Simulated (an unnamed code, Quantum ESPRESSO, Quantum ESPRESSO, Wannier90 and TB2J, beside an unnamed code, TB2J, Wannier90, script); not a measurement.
**NaCrO2: exchange couplings from Wannier functions**

Aim: the exchange couplings of NaCrO2 from a Wannier model by TB2J, checked against a sum over the plane-wave states themselves.

Method: PBE with U = 3.5 eV on Cr, plane waves, collinear spins, in Quantum ESPRESSO, Wannier90 and TB2J, beside the unnamed code.

This account leaves out most program logs.

In doubt: couplings from runs with rigid moments are approximate, which would bear on exchange couplings and what follows from them.

## Step 1: Set-up

The structure is trigonal, space group R-3m (No. 166). The conventional cell has a = 2.991 Å, b = 2.991 Å, c = 15.762 Å, α = 90.00°, β = 90.00°, γ = 120.00°. Nearest to Na lie 6 O at 2.34 Å. Cr has 6 O at 2.02 Å nearest. Nearest to O lie 3 Cr at 2.02 Å and 3 Na at 2.34 Å. Farther neighbours and most contacts between anions are not listed.

The cell is taken from the Materials Project. The cell comes from a database of computed structures and need not be a phase that has been made.

## Step 2: The magnetic state

Isotropic couplings come from the two spin channels of a collinear state, so this run has no spin–orbit coupling. It also sets the energy scale for the windows.

Starting order: parallel moments.

The input, scf.in:

```
&control
  calculation = 'scf', prefix = 'w', outdir = './tmp', pseudo_dir = './pseudo'
/
&system
  ibrav = 0, nat = 4, ntyp = 3
  ecutwfc = 57
  occupations = 'smearing', smearing = 'fd', degauss = 0.003675
  nbnd = 25
  nspin = 2
  starting_magnetization(2) = 0.321
/
&electrons
  conv_thr = 1e-09, mixing_beta = 0.1, mixing_mode = 'plain', electron_maxstep = 100
/
CELL_PARAMETERS angstrom
 1.49540219 0.86337086 5.25411040
 -1.49540219 0.86337086 5.25411040
 0.00000000 -1.72674172 5.25411040
ATOMIC_SPECIES
 Na 1.0 Na.upf
 Cr 1.0 Cr.upf
 O 1.0 O.upf
ATOMIC_POSITIONS crystal
 Na 0.50000000 0.50000000 0.50000000
 Cr 0.00000000 0.00000000 0.00000000
 O 0.26719628 0.26719628 0.26719628
 O 0.73280372 0.73280372 0.73280372
K_POINTS automatic
 7 7 7 0 0 0
HUBBARD ortho-atomic
 U Cr-3d 3.5
```

The run is started by

```sh
OMP_NUM_THREADS=1 mpirun -n 2 pw.x -nk 2 -in scf.in > scf.out
```

Read from the output:

| Item | Value |
| --- | --- |
| Fermi energy | 10.60 eV |
| magnetization | 3 μB |
| absolute magnetization | 3.19 μB |

Spin moment in the sphere by atom:

```tsv
atom	spin moment in the sphere (μB)
Na1	0.00
Cr2	2.50
O3	-0.03
O4	-0.03
```

The run ends ferromagnetic, in the typed pattern.

## Step 3: States on the Wannier mesh

This interface needs every point of a uniform mesh, without symmetry, and many empty states for the outer window.

The input, nscf.in:

```
&control
  calculation = 'nscf', prefix = 'w', outdir = './tmp', pseudo_dir = './pseudo', verbosity = 'low'
/
&system
  ibrav = 0, nat = 4, ntyp = 3
  ecutwfc = 57
  occupations = 'smearing', smearing = 'fd', degauss = 0.003675
  nbnd = 31
  nspin = 2
  starting_magnetization(2) = 0.321
  nosym = .true., noinv = .true.
/
&electrons
  conv_thr = 1e-09, mixing_beta = 0.1, mixing_mode = 'plain', electron_maxstep = 100, diago_full_acc = .true.
/
CELL_PARAMETERS angstrom
 1.49540219 0.86337086 5.25411040
 -1.49540219 0.86337086 5.25411040
 0.00000000 -1.72674172 5.25411040
ATOMIC_SPECIES
 Na 1.0 Na.upf
 Cr 1.0 Cr.upf
 O 1.0 O.upf
ATOMIC_POSITIONS crystal
 Na 0.50000000 0.50000000 0.50000000
 Cr 0.00000000 0.00000000 0.00000000
 O 0.26719628 0.26719628 0.26719628
 O 0.73280372 0.73280372 0.73280372
K_POINTS crystal
64
 0.0000000000 0.0000000000 0.0000000000 0.01562500
 0.0000000000 0.0000000000 0.2500000000 0.01562500
 0.0000000000 0.0000000000 0.5000000000 0.01562500
 ... (the rest of the uniform mesh)
HUBBARD ortho-atomic
 U Cr-3d 3.5
```

The run is started by

```sh
OMP_NUM_THREADS=1 mpirun -n 2 pw.x -nk 2 -in nscf.in > nscf.out
```

## Step 4: The interface to Wannier90, spin up

Overlaps and projections are written for Wannier90; the same call with spin_component = 'down' serves the other channel.

The input, pw2wan.in:

```
&inputpp
  outdir = './tmp', prefix = 'w', seedname = 'w_up'
  write_mmn = .true., write_amn = .true., spin_component = 'up'
/
```

The run is started by

```sh
OMP_NUM_THREADS=1 mpirun -n 2 pw2wannier90.x -in pw2wan.in > pw2wannier90_up.out
```

## Step 5: Wannier90, spin up

Wannier90 first disentangles the subspace, then fixes the gauge.

The input, w_up.win:

```
num_wann = 14
num_bands = 23
exclude_bands = 1-8
dis_win_max = 28.55
dis_froz_max = 12.6
dis_num_iter = 200
dis_conv_tol = 1e-7
dis_mix_ratio = 0.8
num_iter = 100
conv_tol = 1e-6
conv_window = 4
num_print_cycles = 50
guiding_centres = true
write_hr = true
write_xyz = true
begin projections
f=0.000000,0.000000,0.000000:s;d
f=0.267196,0.267196,0.267196:s;p
f=0.732804,0.732804,0.732804:s;p
end projections
begin unit_cell_cart
ang
 1.49540219 0.86337086 5.25411040
 -1.49540219 0.86337086 5.25411040
 0.00000000 -1.72674172 5.25411040
end unit_cell_cart
begin atoms_frac
Na 0.50000000 0.50000000 0.50000000
Cr 0.00000000 0.00000000 0.00000000
O 0.26719628 0.26719628 0.26719628
O 0.73280372 0.73280372 0.73280372
end atoms_frac
mp_grid = 4 4 4
begin kpoints
 0.0000000000 0.0000000000 0.0000000000
 0.0000000000 0.0000000000 0.2500000000
 0.0000000000 0.0000000000 0.5000000000
 ... (the rest of the uniform mesh)
end kpoints
```

The run is started by

```sh
OMP_NUM_THREADS=1 mpirun -n 2 wannier90.x w_up > wannier90_up.out
```

Numbers from this step:

| Item | Value |
| --- | --- |
| gauge-invariant spread | 8.320 Å² |
| diagonal spread | 0.003017 Å² |
| off-diagonal spread | 1.230 Å² |
| total spread | 9.553 Å² |

Interpolated by postw90 (geninterp) along a path through the zone, the model misses the run's bands near the Fermi energy by 9.9 meV r.m.s. (29 meV at most).

## Step 6: Wannier90, spin down

w_dn.win is the same file as w_up.win; the overlaps are those of the other spin channel.

The run is started by

```sh
OMP_NUM_THREADS=1 mpirun -n 2 wannier90.x w_dn > wannier90_dn.out
```

Numbers from this step:

```yaml
gauge_invariant_spread: 8.307 Å²
diagonal_spread: 0.002320 Å²
off_diagonal_spread: 1.172 Å²
total_spread: 9.481 Å²
```

No band of this channel lies in the window of the check, so nothing was compared.

## Step 7: Couplings by TB2J, mesh 5×5×5

TB2J builds Green's functions from the two spin models and rotates the on-site exchange splitting of each magnetic atom.

The run is started by

```sh
OMP_NUM_THREADS=1 wann2J.py --posfile POSCAR --efermi 10.5990 --kmesh 5 5 5 --elements Cr --prefix_up w_up --prefix_down w_dn --emin -20.6 --nz 60 --rcut 8 --np 1 --output_path TB2J_results > tb2j.out
```

exchange.out, its first lines:

```text
==========================================================================================
Information:
Exchange parameters generated by TB2J 0.9.22
 Input from collinear Wannier90 data.
 Tight binding data from ./.
 Prefix of wannier function files:w_up and w_dn.
Warning: Please check if the noise level of Wannier function Hamiltonian to make sure it is much smaller than the exchange values.

Wannier90 WS interpolation: global ndegen Wigner-Seitz weights (scheme 1).

==========================================================================================
Cell (Angstrom):
1.49540219  0.86337086  5.25411040
-1.49540219  0.86337086  5.25411040
0.00000000  -1.72674172  5.25411040

==========================================================================================
Atoms:
(Note: charge and magmoms only count the wannier functions.)
Atom number        x             y             z       w_charge  w_magmom
Na1             0.00000000   -0.00000000    7.88116559    0.0000    0.0000
Cr1             0.00000000    0.00000000    0.00000000    4.2168    3.1039
O1              0.00000000   -0.00000000    4.21163626    7.3922   -0.0519
O2             -0.00000000   -0.00000000   11.55069493    7.3910   -0.0520
Total                                                    19.0000    3.0000

==========================================================================================
Orbitals used in decomposition:
The name of the orbitals for the decomposition:
Cr1 : ['orb_1', 'orb_2', 'orb_3', 'orb_4', 'orb_5', 'orb_6']

==========================================================================================
Exchange:
    i      j          R        J_iso(meV)          vector          distance(A)
----------------------------------------------------------------------------------------
   Cr1   Cr1   ( -1,   0,   1) -0.6363   (-1.495, -2.590,  0.000)  2.991
J_iso: -0.6363
Combined J tensor (meV) [J = Jiso*I + DMI_antisymmetric + Jani_symmetric]:
[[-0.636  0.     0.   ]
 [ 0.    -0.636  0.   ]
 [ 0.     0.    -0.636]]
----------------------------------------------------------------------------------------
   Cr1   Cr1   (  0,  -1,   1) -0.6363   ( 1.495, -2.590,  0.000)  2.991
J_iso: -0.6363
Combined J tensor (meV) [J = Jiso*I + DMI_antisymmetric + Jani_symmetric]:
[[-0.636  0.     0.   ]
 [ 0.    -0.636  0.   ]
 [ 0.     0.    -0.636]]
----------------------------------------------------------------------------------------
   Cr1   Cr1   (  0,   1,  -1) -0.6363   (-1.495,  2.590,  0.000)  2.991
J_iso: -0.6363
Combined J tensor (meV) [J = Jiso*I + DMI_antisymmetric + Jani_symmetric]:
[[-0.636  0.     0.   ]
 [ 0.    -0.636  0.   ]
 [ 0.     0.    -0.636]]
----------------------------------------------------------------------------------------
   Cr1   Cr1   (  1,   0,  -1) -0.6363   ( 1.495,  2.590,  0.000)  2.991
J_iso: -0.6363
Combined J tensor (meV) [J = Jiso*I + DMI_antisymmetric + Jani_symmetric]:
[[-0.636  0.     0.   ]
```

## Step 8: Couplings by TB2J, mesh 9×9×9

A finer mesh tests the convergence of the sums.

The run is started by

```sh
OMP_NUM_THREADS=1 wann2J.py --posfile POSCAR --efermi 10.5990 --kmesh 9 9 9 --elements Cr --prefix_up w_up --prefix_down w_dn --emin -20.6 --nz 60 --rcut 8 --np 1 --output_path TB2J_results > tb2j.out
```

From the coarser to the finer mesh the mean of the nearest shell goes from -0.675 to -0.697 meV.

## Step 9: The force theorem without a model

The same theorem can be summed over the plane-wave states with the whole exchange field, which needs no model and serves as the reference.

The input, input.yaml:

```yaml
crystal:
  lattice:
    - [1.4954021916, 0.8633708578, 5.2541103959]
    - [-1.4954021916, 0.8633708578, 5.2541103959]
    - [0.0, -1.7267417157, 5.2541103959]
  atoms:
    - { symbol: Na, position: [0.5, 0.5, 0.5] }
    - { symbol: Cr, position: [0.0, 0.0, 0.0], spin: 3.0 }
    - { symbol: O, position: [0.26719628, 0.26719628, 0.26719628] }
    - { symbol: O, position: [0.73280372, 0.73280372, 0.73280372] }
magnetization:
  spin_polarized: true
kpoints:
  mp_grid: { grid: [7, 7, 7] }
scf:
  occupations: { method: fermi_dirac, width: 0.1 }
  max_iter: 120
hamiltonian:
  xc: pbe
  hubbard: { sites: [{ species: Cr, l: d, u_eff: 3.5 }] }
output:
  eigenstates:
    nscf_kmesh: { grid: [10, 10, 10] }
    top_band: c52
    exchange_couplings: { magnetic: [{ species: Cr }], moments: rigid }
```

The run is started by

```sh
dft run input.yaml --threads 2 --pin off --max-ram 5120MiB --backend cpu --events-out ev --progress --plain --runs-dir out
```

Elapsed: 33 s, on 2 threads; peak memory 0.72 GiB; 66 s of CPU time.

Both sets by shell (meV; means, or a range where the pairs of a shell differ clearly):

```tsv
pair	distance (Å)	pairs	TB2J	without a model
Cr-Cr	2.991	6	-0.775 to -0.657	0.0105
Cr-Cr	5.180	6	0.0358	0.0274
Cr-Cr	5.531	6	0.00857	0.00252
Cr-Cr	5.982	6	-0.243 to -0.200	-0.243
Cr-Cr	6.287	6	-0.00263	-0.0185
Cr-Cr	6.963	12	0.00613	0.00802
```

## Step 10: Summary of results

```json
{"J of Cr-Cr at 5.982 Å, TB2J (E = −Σ J e·e, ordered pairs)": "-0.243 to -0.200 meV", "J of Cr-Cr at 5.982 Å, without a model": "-0.243 meV", "r.m.s. difference over the listed pairs": "289 % of the reference"}
```

What this shows: For the strongest shell of the reference, Cr-Cr at 5.982 Å, TB2J gives -0.243 to -0.200 meV and the sum without a model -0.243 meV; over all listed pairs the two differ by 289 % of the reference (r.m.s.). Bonds that the symmetry of this state makes equal differ in TB2J by up to 15 % of its largest coupling, so the Wannier model or TB2J's handling of it breaks the symmetry, and the couplings can't be used. TB2J takes the on-site part of the exchange splitting and leaves out spin-dependent hoppings, so its couplings hang on the Wannier functions; known faults of TB2J with misplaced Wannier centres can add to a miss. The reference is free of that choice, but its convergence in the mesh wasn't tested. Potentials (norm-conserving and PAW), meshes and smearings (0.05 and 0.1 eV) differ too, and the largest site moments are 2.50 and 2.50 μB. Summed over the listed shells with the signs of this state, the reference couplings are negative, so they speak against it. Both rotate rigid moments at a frozen potential, which can miss size and sign. The typed state was kept; it was not shown to be the lowest, and a real sample may order otherwise.

[Logs and program files are shortened in this print: banners, set-up blocks, solver, clock and traceback lines can be left out without a mark of their own.]

[Logs are printed without paths, hosts, clocks, repeated set-up lines and the standing remarks that a program may print on its own settings, such as how far it seeks lower states.]

[Hosts, paths, dates, database ids (printed as entryN), source tags and the programs' standing remarks are cut or masked in the printed files.]

[Where a cell is said to come from a database of computed structures, the database is the Materials Project.]

[Lattice constants of own cells that a recipe calls measured were typed without a cited source.]

[This study's Quantum ESPRESSO runs used version 7.5.]
